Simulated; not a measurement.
# V_N-Be_Ga in GaN (F-43m), charge +2, part 2 of 2

Wanted: the geometry of V_N-Be_Ga at charge +2 in GaN (F-43m), and the states that it brings. We take a cell of 54 host atoms with 1 site emptied and Be put on another atom's site.

Plane-wave PAW DFT, r2SCAN; relaxation and single points of a defect supercell at fixed charge in a uniform background.

So far: Set-up; Relaxation, r2SCAN.

**3. Levels and charges at this geometry**

Level of this step: plane-wave PAW DFT, r2SCAN; single point of a charged defect supercell on the structure relaxed with r2SCAN; PAW set soft_1.

This run also reports how far each state near the gap is spread.

qp2.point/input.yaml reads:

```yaml
crystal:
  checkpoint: "../qp2.relax.run"
  host: checkpoint
total_charge: 2
basis:
  ecutwfc: 500
  xc_grid: 2
hamiltonian:
  xc: r2scan
  pseudopotentials: { kind: paw, paw: { folder: soft_1 } }
kpoints:
  mp_grid: { grid: [2, 2, 2], shift: [0.5, 0.5, 0.5] }
scf:
  occupations: { method: fixed }
  max_iter: 80
output:
  forces: true
  eigenvalues: true
  charged_corrections:
    epsilon: 6.0
    static_epsilon: 10.56
    defect_position: [0.375, 0.541667, 0.375]
  eigenstates: { localisation: true }
  populations: true
checkpoint:
  read: "../qp2.relax.run"
  write: "../qp2.point.run"
  compress: false
  write_wavefunctions: false
  write_every: 100000
```

Run with:

```
$ dft run input.yaml --threads 8 --pin off --max-ram 15073MiB --backend cpu --events-out ev --progress --plain --runs-dir out
```

Numbers of over 12 decimals in the logs are rounded to 6 here.

Log:

```text
[...]
crystal.checkpoint: the structure is that of <dir>, a `relax` run, at its step 7: its result, under r2scan at a charge of 2 e; 53 atoms read, 0 with a starting moment; crystal.structure_sha256 for this input is
[...]
Crystal: 53 atoms, lattice volume = 614.353 Å³
Basis set: ecut = 500 eV, 15593 PW (Γ), exchange–correlation on 144×144×144 points (8 copies of the dense FFT grid, shifted against one another)
Bands: 287, of which v1, the nominal top of the filled ones, is band 234 counted from 1 (233 counted from 0)
Symmetry: 1 space group operations
[...]
k-points: 4 of 8 (time reversal used)
[...]
Stability of the state it starts from, as read at its close in the unpolarized treatment: not read negative (Ritz values of 1 − χ₀K, real part plus size of imaginary part, from 1.1 to 1.3, by its mixing steps under no symmetry)
[...]
SCF iter   1: F=—  HF=-108697.894018 eV  |F-HF|=—  |Δ(HF+E_count)|=         —  Δρ=1.00e-6  dr2=6.67e-9  dr2_τ=2.88e-10  ethr=4.51e-12  ⟨swp⟩=3.0  Hψ=2838  notcnv=0
[...]
SCF iter   2: F=-108697.894018 eV  HF=-108697.894018 eV  |F-HF|=7.71e-10  |Δ(HF+E_count)|=   1.46e-9  Δρ=6.61e-7  dr2=3.07e-9  dr2_τ=3.13e-11  ethr=1.43e-12  ⟨swp⟩=2.0  Hψ=2100  notcnv=0
SCF 1 converged in 2 iterations: F = -108697.894018 eV  dr2 = 3.07e-9
[...]
SCF converged after 2 iterations
Free energy (F): -108697.894018 eV
[...]
Internal energy: -108697.894018 eV  (E = F + TS)
E sigma→0 (E₀):  -108697.894018 eV
Fermi energy:    8.975753 eV
[...]
--- Forces (eV/Å), atoms counted from 1 ---
  atom   1  Ga     0.00063400     0.00115261     0.00002025
  atom   2  N     -0.00236829     0.00162271    -0.00080504
  [... 12 atoms left out ...]
  atom  15  Ga     0.00160195    -0.00238875     0.00461047
  atom  16  N      0.00004993     0.00472283    -0.00971959
  atom  17  Ga     0.00244553    -0.00222035     0.00277684
  [... 9 atoms left out ...]
  atom  27  Ga    -0.00259624    -0.01091401    -0.00416822
  atom  28  Ga     0.01004091     0.00259275    -0.00277237
  [... 1 atom left out ...]
  atom  30  Ga     0.00424543    -0.00425769    -0.00121363
  atom  31  N     -0.00954389     0.00259087    -0.00274165
  atom  32  Be     0.00542354    -0.01052435     0.01002143
  atom  33  N      0.00003865     0.01036319    -0.00453759
  [... 10 atoms left out ...]
  atom  44  Ga    -0.00311978     0.00271130     0.00958994
  [... 9 atoms left out ...]
  max |Σ_I F_I| component: 3.49e-3 eV/Å
--- Charged-cell corrections in eV (Makov–Payne, q = +2.000 e, ε = 6.000 of the electrons, 10.560 with the ions) ---
[...]
E_corr1          = +1.630788  (monopole, q²α_M/2εL)
  F Makov-Payne    = n/a  (the rows are of the electrons' constant alone; dft place-levels tells what screens the charge)
[...]
--- Band table (eV) ---
[...]
[... further k-points left out ...]
--- Löwdin populations: 53 sites ---
  site symbol       q [e]
     0     Ga     12.1387
     1      N      5.7877
  [... 12 atoms left out ...]
    14     Ga     12.1417
    15      N      5.9903
    16     Ga     12.1417
  [... 9 atoms left out ...]
    26     Ga     12.1134
    27     Ga     12.1142
  [... 1 atom left out ...]
    29     Ga     12.1417
    30      N      5.9901
    31     Be      0.4352
    32      N      5.9904
  [... 10 atoms left out ...]
    43     Ga     12.1142
  [... 9 atoms left out ...]
  spilling = 0.002028 (of n_electrons = 468.000000)
```

Run time: 26 s. Hardware: 8 threads of Arm Neoverse V2, shared host; peak memory 4.3 GiB.

States next to the filling edge at the first k-point, on the run's own zero (eigenstates.tsv). The participation number counts the atoms that a state is spread over, of 53; bands count from 0.

```csv
spin,band,energy (eV),occupation,participation,largest share on,share
both,228,8.337,2.00,23.8,N53,0.08
both,229,8.344,2.00,29.5,N16,0.07
both,230,8.491,2.00,34.2,N33,0.05
both,231,8.515,2.00,31.1,N33,0.07
both,232,8.936,2.00,28.6,N18,0.05
both,233,8.976,2.00,25.5,N18,0.07
both,234,10.411,0.00,11.6,Ga28,0.16
both,235,12.032,0.00,45.9,Ga27,0.05
both,236,12.987,0.00,15.1,Ga27,0.20
both,237,13.356,0.00,12.8,Ga28,0.17
both,238,13.489,0.00,19.9,Ga27,0.17
```

Under r2SCAN at the first k-point of a 2×2×2 shifted mesh, the highest filled state is spread over 25 of 53 atoms, and the lowest empty one, 1.44 eV above it, is spread over 12 of 53 atoms.

Löwdin populations of the atoms near the centre, and their excess over far atoms of the same element, which can also hold differences between inequivalent host sites (the log counts sites from 0):

```csv
atom,distance from the centre (Å),electrons,excess
Be32,1.43,0.435,-
N16,2.33,5.990,0.205
N31,2.33,5.990,0.205
N33,2.33,5.990,0.205
Ga27,2.79,12.113,-0.024
Ga28,2.80,12.114,-0.023
Ga44,2.80,12.114,-0.023
Ga15,3.29,12.142,0.004
```

**4. A twin run**

A result that moves with a numerical setting isn't converged in it, so settings are changed against the first run's last step.

qp2.try0/input.yaml reads:

```yaml
crystal:
  lattice:
    - [0.0, 6.74729083, 6.74729083]
    - [6.74729083, 0.0, 6.74729083]
    - [6.74729083, 6.74729083, 0.0]
  atoms:
    - { symbol: Ga, position: [-2.75e-05, 0.00031912, -0.00042183] }
    - { symbol: "N", position: [0.08269461, 0.08606699, 0.08229584] }
    - { symbol: Ga, position: [0.00708336, -0.00531173, 0.33263973] }
    - { symbol: "N", position: [0.08267314, 0.08609393, 0.41600586] }
    - { symbol: Ga, position: [-3.417e-05, 0.00032545, 0.66718496] }
    - { symbol: "N", position: [0.08366996, 0.08385445, 0.74977208] }
    - { symbol: Ga, position: [-1.781e-05, 0.33517654, -0.00042011] }
    - { symbol: "N", position: [0.08298594, 0.41889948, 0.08259379] }
    - { symbol: Ga, position: [-3.556e-05, 0.33519866, 0.33231124] }
    - { symbol: "N", position: [0.08329079, 0.4188971, 0.41769842] }
    - { symbol: Ga, position: [-0.00095478, 0.33135759, 0.66832641] }
    - { symbol: "N", position: [0.08328342, 0.41889556, 0.74718622] }
    - { symbol: Ga, position: [-0.00089842, 0.67056938, -0.00129421] }
    - { symbol: "N", position: [0.08329178, 0.75138663, 0.08289736] }
    - { symbol: Ga, position: [0.00400755, 0.67139895, 0.33101768] }
    - { symbol: "N", position: [0.1013123, 0.74571822, 0.41002537] }
    - { symbol: Ga, position: [0.00402636, 0.67140432, 0.66063415] }
    - { symbol: "N", position: [0.08328261, 0.75139024, 0.74952288] }
    - { symbol: Ga, position: [0.33305736, -0.0053402, 0.00669498] }
    - { symbol: "N", position: [0.41639984, 0.0860908, 0.08228474] }
    - { symbol: Ga, position: [0.33303213, -0.00530026, 0.33262533] }
    - { symbol: "N", position: [0.41863303, 0.08000391, 0.41824565] }
    - { symbol: Ga, position: [0.33159196, -0.00362919, 0.66954184] }
    - { symbol: "N", position: [0.41864368, 0.07997863, 0.75017945] }
    - { symbol: Ga, position: [0.33271243, 0.33519553, -0.00043284] }
    - { symbol: "N", position: [0.41808619, 0.41890002, 0.08289743] }
    - { symbol: Ga, position: [0.31895466, 0.31629098, 0.31855485] }
    - { symbol: Ga, position: [0.31894222, 0.31626652, 0.71330496] }
    - { symbol: "N", position: [0.41809893, 0.41892371, 0.74718442] }
    - { symbol: Ga, position: [0.33142417, 0.67140823, 0.00362709] }
    - { symbol: "N", position: [0.41042564, 0.74570899, 0.10095083] }
    - { symbol: Be, position: [0.31437031, 0.72457287, 0.31405398] }
    - { symbol: "N", position: [0.41038992, 0.74575908, 0.40997425] }
    - { symbol: Ga, position: [0.33141145, 0.67143055, 0.66059632] }
    - { symbol: "N", position: [0.4167786, 0.74805172, 0.7511287] }
    - { symbol: Ga, position: [0.66757286, 0.00031771, -0.00042144] }
    - { symbol: "N", position: [0.75016267, 0.08385432, 0.0832748] }
    - { symbol: Ga, position: [0.66992523, -0.00362497, 0.33119747] }
    - { symbol: "N", position: [0.75057817, 0.07997161, 0.41825143] }
    - { symbol: Ga, position: [0.66993229, -0.00363785, 0.66955837] }
    - { symbol: "N", position: [0.75015702, 0.08386793, 0.74976874] }
    - { symbol: Ga, position: [0.66871507, 0.33136287, -0.00134816] }
    - { symbol: "N", position: [0.74760247, 0.41888627, 0.08288526] }
    - { symbol: Ga, position: [0.71370282, 0.31626409, 0.31855169] }
    - { symbol: "N", position: [0.74758044, 0.41892222, 0.41770731] }
    - { symbol: Ga, position: [0.66871754, 0.33138655, 0.66833804] }
    - { symbol: "N", position: [0.75037486, 0.41677378, 0.74998115] }
    - { symbol: Ga, position: [0.66100414, 0.67139896, 0.00364187] }
    - { symbol: "N", position: [0.74992092, 0.75137823, 0.08289278] }
    - { symbol: Ga, position: [0.66098654, 0.67142448, 0.33101768] }
    - { symbol: "N", position: [0.75151818, 0.74804433, 0.41639697] }
    - { symbol: Ga, position: [0.66692256, 0.66705061, 0.66654935] }
    - { symbol: "N", position: [0.75152485, 0.74803812, 0.75112259] }
  host:
    repeats: [3, 3, 3]
    atoms:
      - { symbol: Ga, position: [0.0, 0.0, 0.0] }
      - { symbol: "N", position: [0.25, 0.25, 0.25] }
total_charge: 2
basis:
  ecutwfc: "36.7 Ry"
  xc_grid: 3
hamiltonian:
  xc: r2scan
  pseudopotentials: { kind: paw, paw: { folder: soft_1 } }
kpoints:
  mp_grid: { grid: [2, 2, 2], shift: [0.5, 0.5, 0.5] }
scf:
  occupations: { method: fixed }
  max_iter: 80
output:
  forces: true
  eigenvalues: true
  charged_corrections:
    epsilon: 6.0
    static_epsilon: 10.56
    defect_position: [0.375, 0.541667, 0.375]
```

Log:

```text
[...]
Warning: basis.ecutwfc = 499.328938 eV is below the records' recommended 500 eV, and the density's cutoff is lower with it unless basis.ecutrho_ratio is high enough to keep the records' density cutoff: compare with a run at a higher cutoff
[...]
Crystal: 53 atoms, lattice volume = 614.353 Å³
Basis set: ecut = 499.328938 eV, 15593 PW (Γ), exchange–correlation on 216×216×216 points (27 copies of the dense FFT grid, shifted against one another)
Bands: 287, of which v1, the nominal top of the filled ones, is band 234 counted from 1 (233 counted from 0)
Symmetry: 1 space group operations
[...]
k-points: 4 of 8 (time reversal used)
[...]
SCF iter   1: F=—  HF=-108716.946510 eV  |F-HF|=—  |Δ(HF+E_count)|=         —  Δρ=1.28e-1  dr2=7.75e1  dr2_τ=7.45e0  ethr=3.10e-3  ⟨swp⟩=5.0  Hψ=3284  notcnv=0  defer=204
[...]
SCF iter   3: F=—  HF=-108698.005052 eV  |F-HF|=—  |Δ(HF+E_count)|=   7.76e-2  Δρ=1.83e-2  dr2=1.83e0  dr2_τ=1.12e-1  ethr=2.40e-3  ⟨swp⟩=2.0  Hψ=980  notcnv=0  defer=137
automatic band count: iteration 3 solves 271 bands in place of 287: the levels show a gap, and the empty bands left out lie too high to hold charge; the band table lists the bands solved (type scf.n_extra_bands for more)
SCF iter   4: F=—  HF=-108697.844015 eV  |F-HF|=—  |Δ(HF+E_count)|=   1.61e-1  Δρ=4.89e-3  dr2=9.78e-2  dr2_τ=2.45e-3  ethr=3.92e-4  ⟨swp⟩=3.8  Hψ=1914  notcnv=0  defer=140
[...]
SCF iter  12: F=-108697.890955 eV  HF=-108697.890955 eV  |F-HF|=1.08e-8  |Δ(HF+E_count)|=   6.28e-8  Δρ=1.77e-6  dr2=1.54e-8  dr2_τ=1.31e-9  ethr=2.14e-11  ⟨swp⟩=4.0  Hψ=3647  notcnv=0
SCF 1 converged in 12 iterations: F = -108697.890955 eV  dr2 = 1.54e-8
[...]
SCF converged after 12 iterations
Free energy (F): -108697.890955 eV
[...]
Internal energy: -108697.890955 eV  (E = F + TS)
E sigma→0 (E₀):  -108697.890955 eV
Fermi energy:    8.975779 eV
[...]
--- Forces (eV/Å), atoms counted from 1 ---
  atom   1  Ga     0.00063667     0.00112980     0.00003122
  atom   2  N     -0.00204958     0.00135137    -0.00044686
  [... 12 atoms left out ...]
  atom  15  Ga     0.00158785    -0.00241608     0.00464801
  atom  16  N     -0.00004750     0.00489899    -0.00961505
  atom  17  Ga     0.00245624    -0.00221592     0.00280589
  [... 9 atoms left out ...]
  atom  27  Ga    -0.00260418    -0.01091663    -0.00417335
  atom  28  Ga     0.01004220     0.00259526    -0.00278223
  [... 1 atom left out ...]
  atom  30  Ga     0.00428615    -0.00428253    -0.00123184
  atom  31  N     -0.00948445     0.00284159    -0.00285840
  atom  32  Be     0.00537481    -0.01049988     0.00993914
  atom  33  N     -0.00021555     0.01036665    -0.00473981
  [... 10 atoms left out ...]
  atom  44  Ga    -0.00312611     0.00270849     0.00958961
  [... 9 atoms left out ...]
  max |Σ_I F_I| component: 3.85e-4 eV/Å
[...]
E_corr1          = +1.630788  (monopole, q²α_M/2εL)
[...]
--- Band table (eV) ---
[...]
[... further k-points left out ...]
```

Wall time 44 s (8 threads); peak memory 4.7 GiB.

The column dr2 measures how far the density is from self-consistency, as an energy; F and HF (Harris–Foulkes) agree once it is small.

The change under test: basis.ecutwfc = "36.7 Ry" (was 500) and basis.xc_grid = 3 (was 2). Keys that steer the run, such as step limits, occupations and the start, can differ too, as the input shows.

The energy moves by 0.003 eV against the sound run on this structure.

From the caveats of place-levels on the r2SCAN run of this state at a 2×2×2 shifted mesh, each cut to its opening words:

- charge +2: its alignment with the host at atomic sites is doubtful: the mean over the far sites moves by -0.0834 eV from their farther parts to their nearer, more than [...]
- charge +2: the far atoms show a dipole or second moment of the defect's charge, for which the correction takes or leaves out 0.949 eV: further moments aren't read, and [...]
- charge +2: its displacements don't fall off away from the defect: farther atoms stand 0.014 Å off the host's places

**5. Outcome**

```
charge                                                                 : +2
total moment                                                           : none, the run has no spin polarisation
energy gained in the first finished relaxation of this state as set up : 4.25 eV, from the randomly displaced start
largest displacement from the ideal sites                              : 0.45 Å
atoms nearest to the centre                                            : Be 1.43, N 2.33, N 2.33, N 2.33, Ga 2.79, Ga 2.80, Ga 2.80 Å
correction by place-levels, image charge and alignment (r2SCAN)        : 0.05 eV
highest filled state at the first k-point                              : spread over 25 of 53 atoms
lowest empty state at the first k-point                                : 1.44 eV above it, spread over 12 of 53 atoms
```

What this shows: At charge +2 the cell relaxes by 4.25 eV from its start (a figure that depends in part on that start) in its first finished relaxation; after the last one (r2SCAN) atoms stand up to 0.45 Å from the ideal sites; at the first k-point the highest filled state is spread over 25 of 53 atoms and the lowest empty one lies 1.44 eV above it. place-levels (r2SCAN) holds charge +2 at 0 μB (lowest) and 2 μB (0.88 eV over the lowest), and puts (+3/+2) at -0.01 eV (with band filling) and (+2/+1) at 0.27 eV above the valence top, with a gap of 2.17 eV. The energy fell by 4.254 eV from the randomly displaced start; against the sites as typed, Be32 ends farthest off, by 0.45 Å, once the mean shift is taken out. Against a neutral run at the same places, place-levels reads the difference in charge as narrow (0.81 Å where it is widest against the cell, wide from 1.35 Å); the carrier so read can be that of either run. Limits: r2SCAN makes the gap too small and tends to spread out bound carriers.

[Logs are printed without paths, hosts, clocks, repeated set-up lines and the standing remarks that a program may print on its own settings, such as how far it seeks lower states.]

[Hosts, paths, dates, database ids (printed as entryN), source tags and the programs' standing remarks are cut or masked in the printed files.]

[A defect's name tells the site on which it was built; relaxed atoms can leave that site.]

[For some hosts the program warned that the k-mesh of the response run may be too coarse for force constants and the static dielectric constant; such warnings are not shown here.]
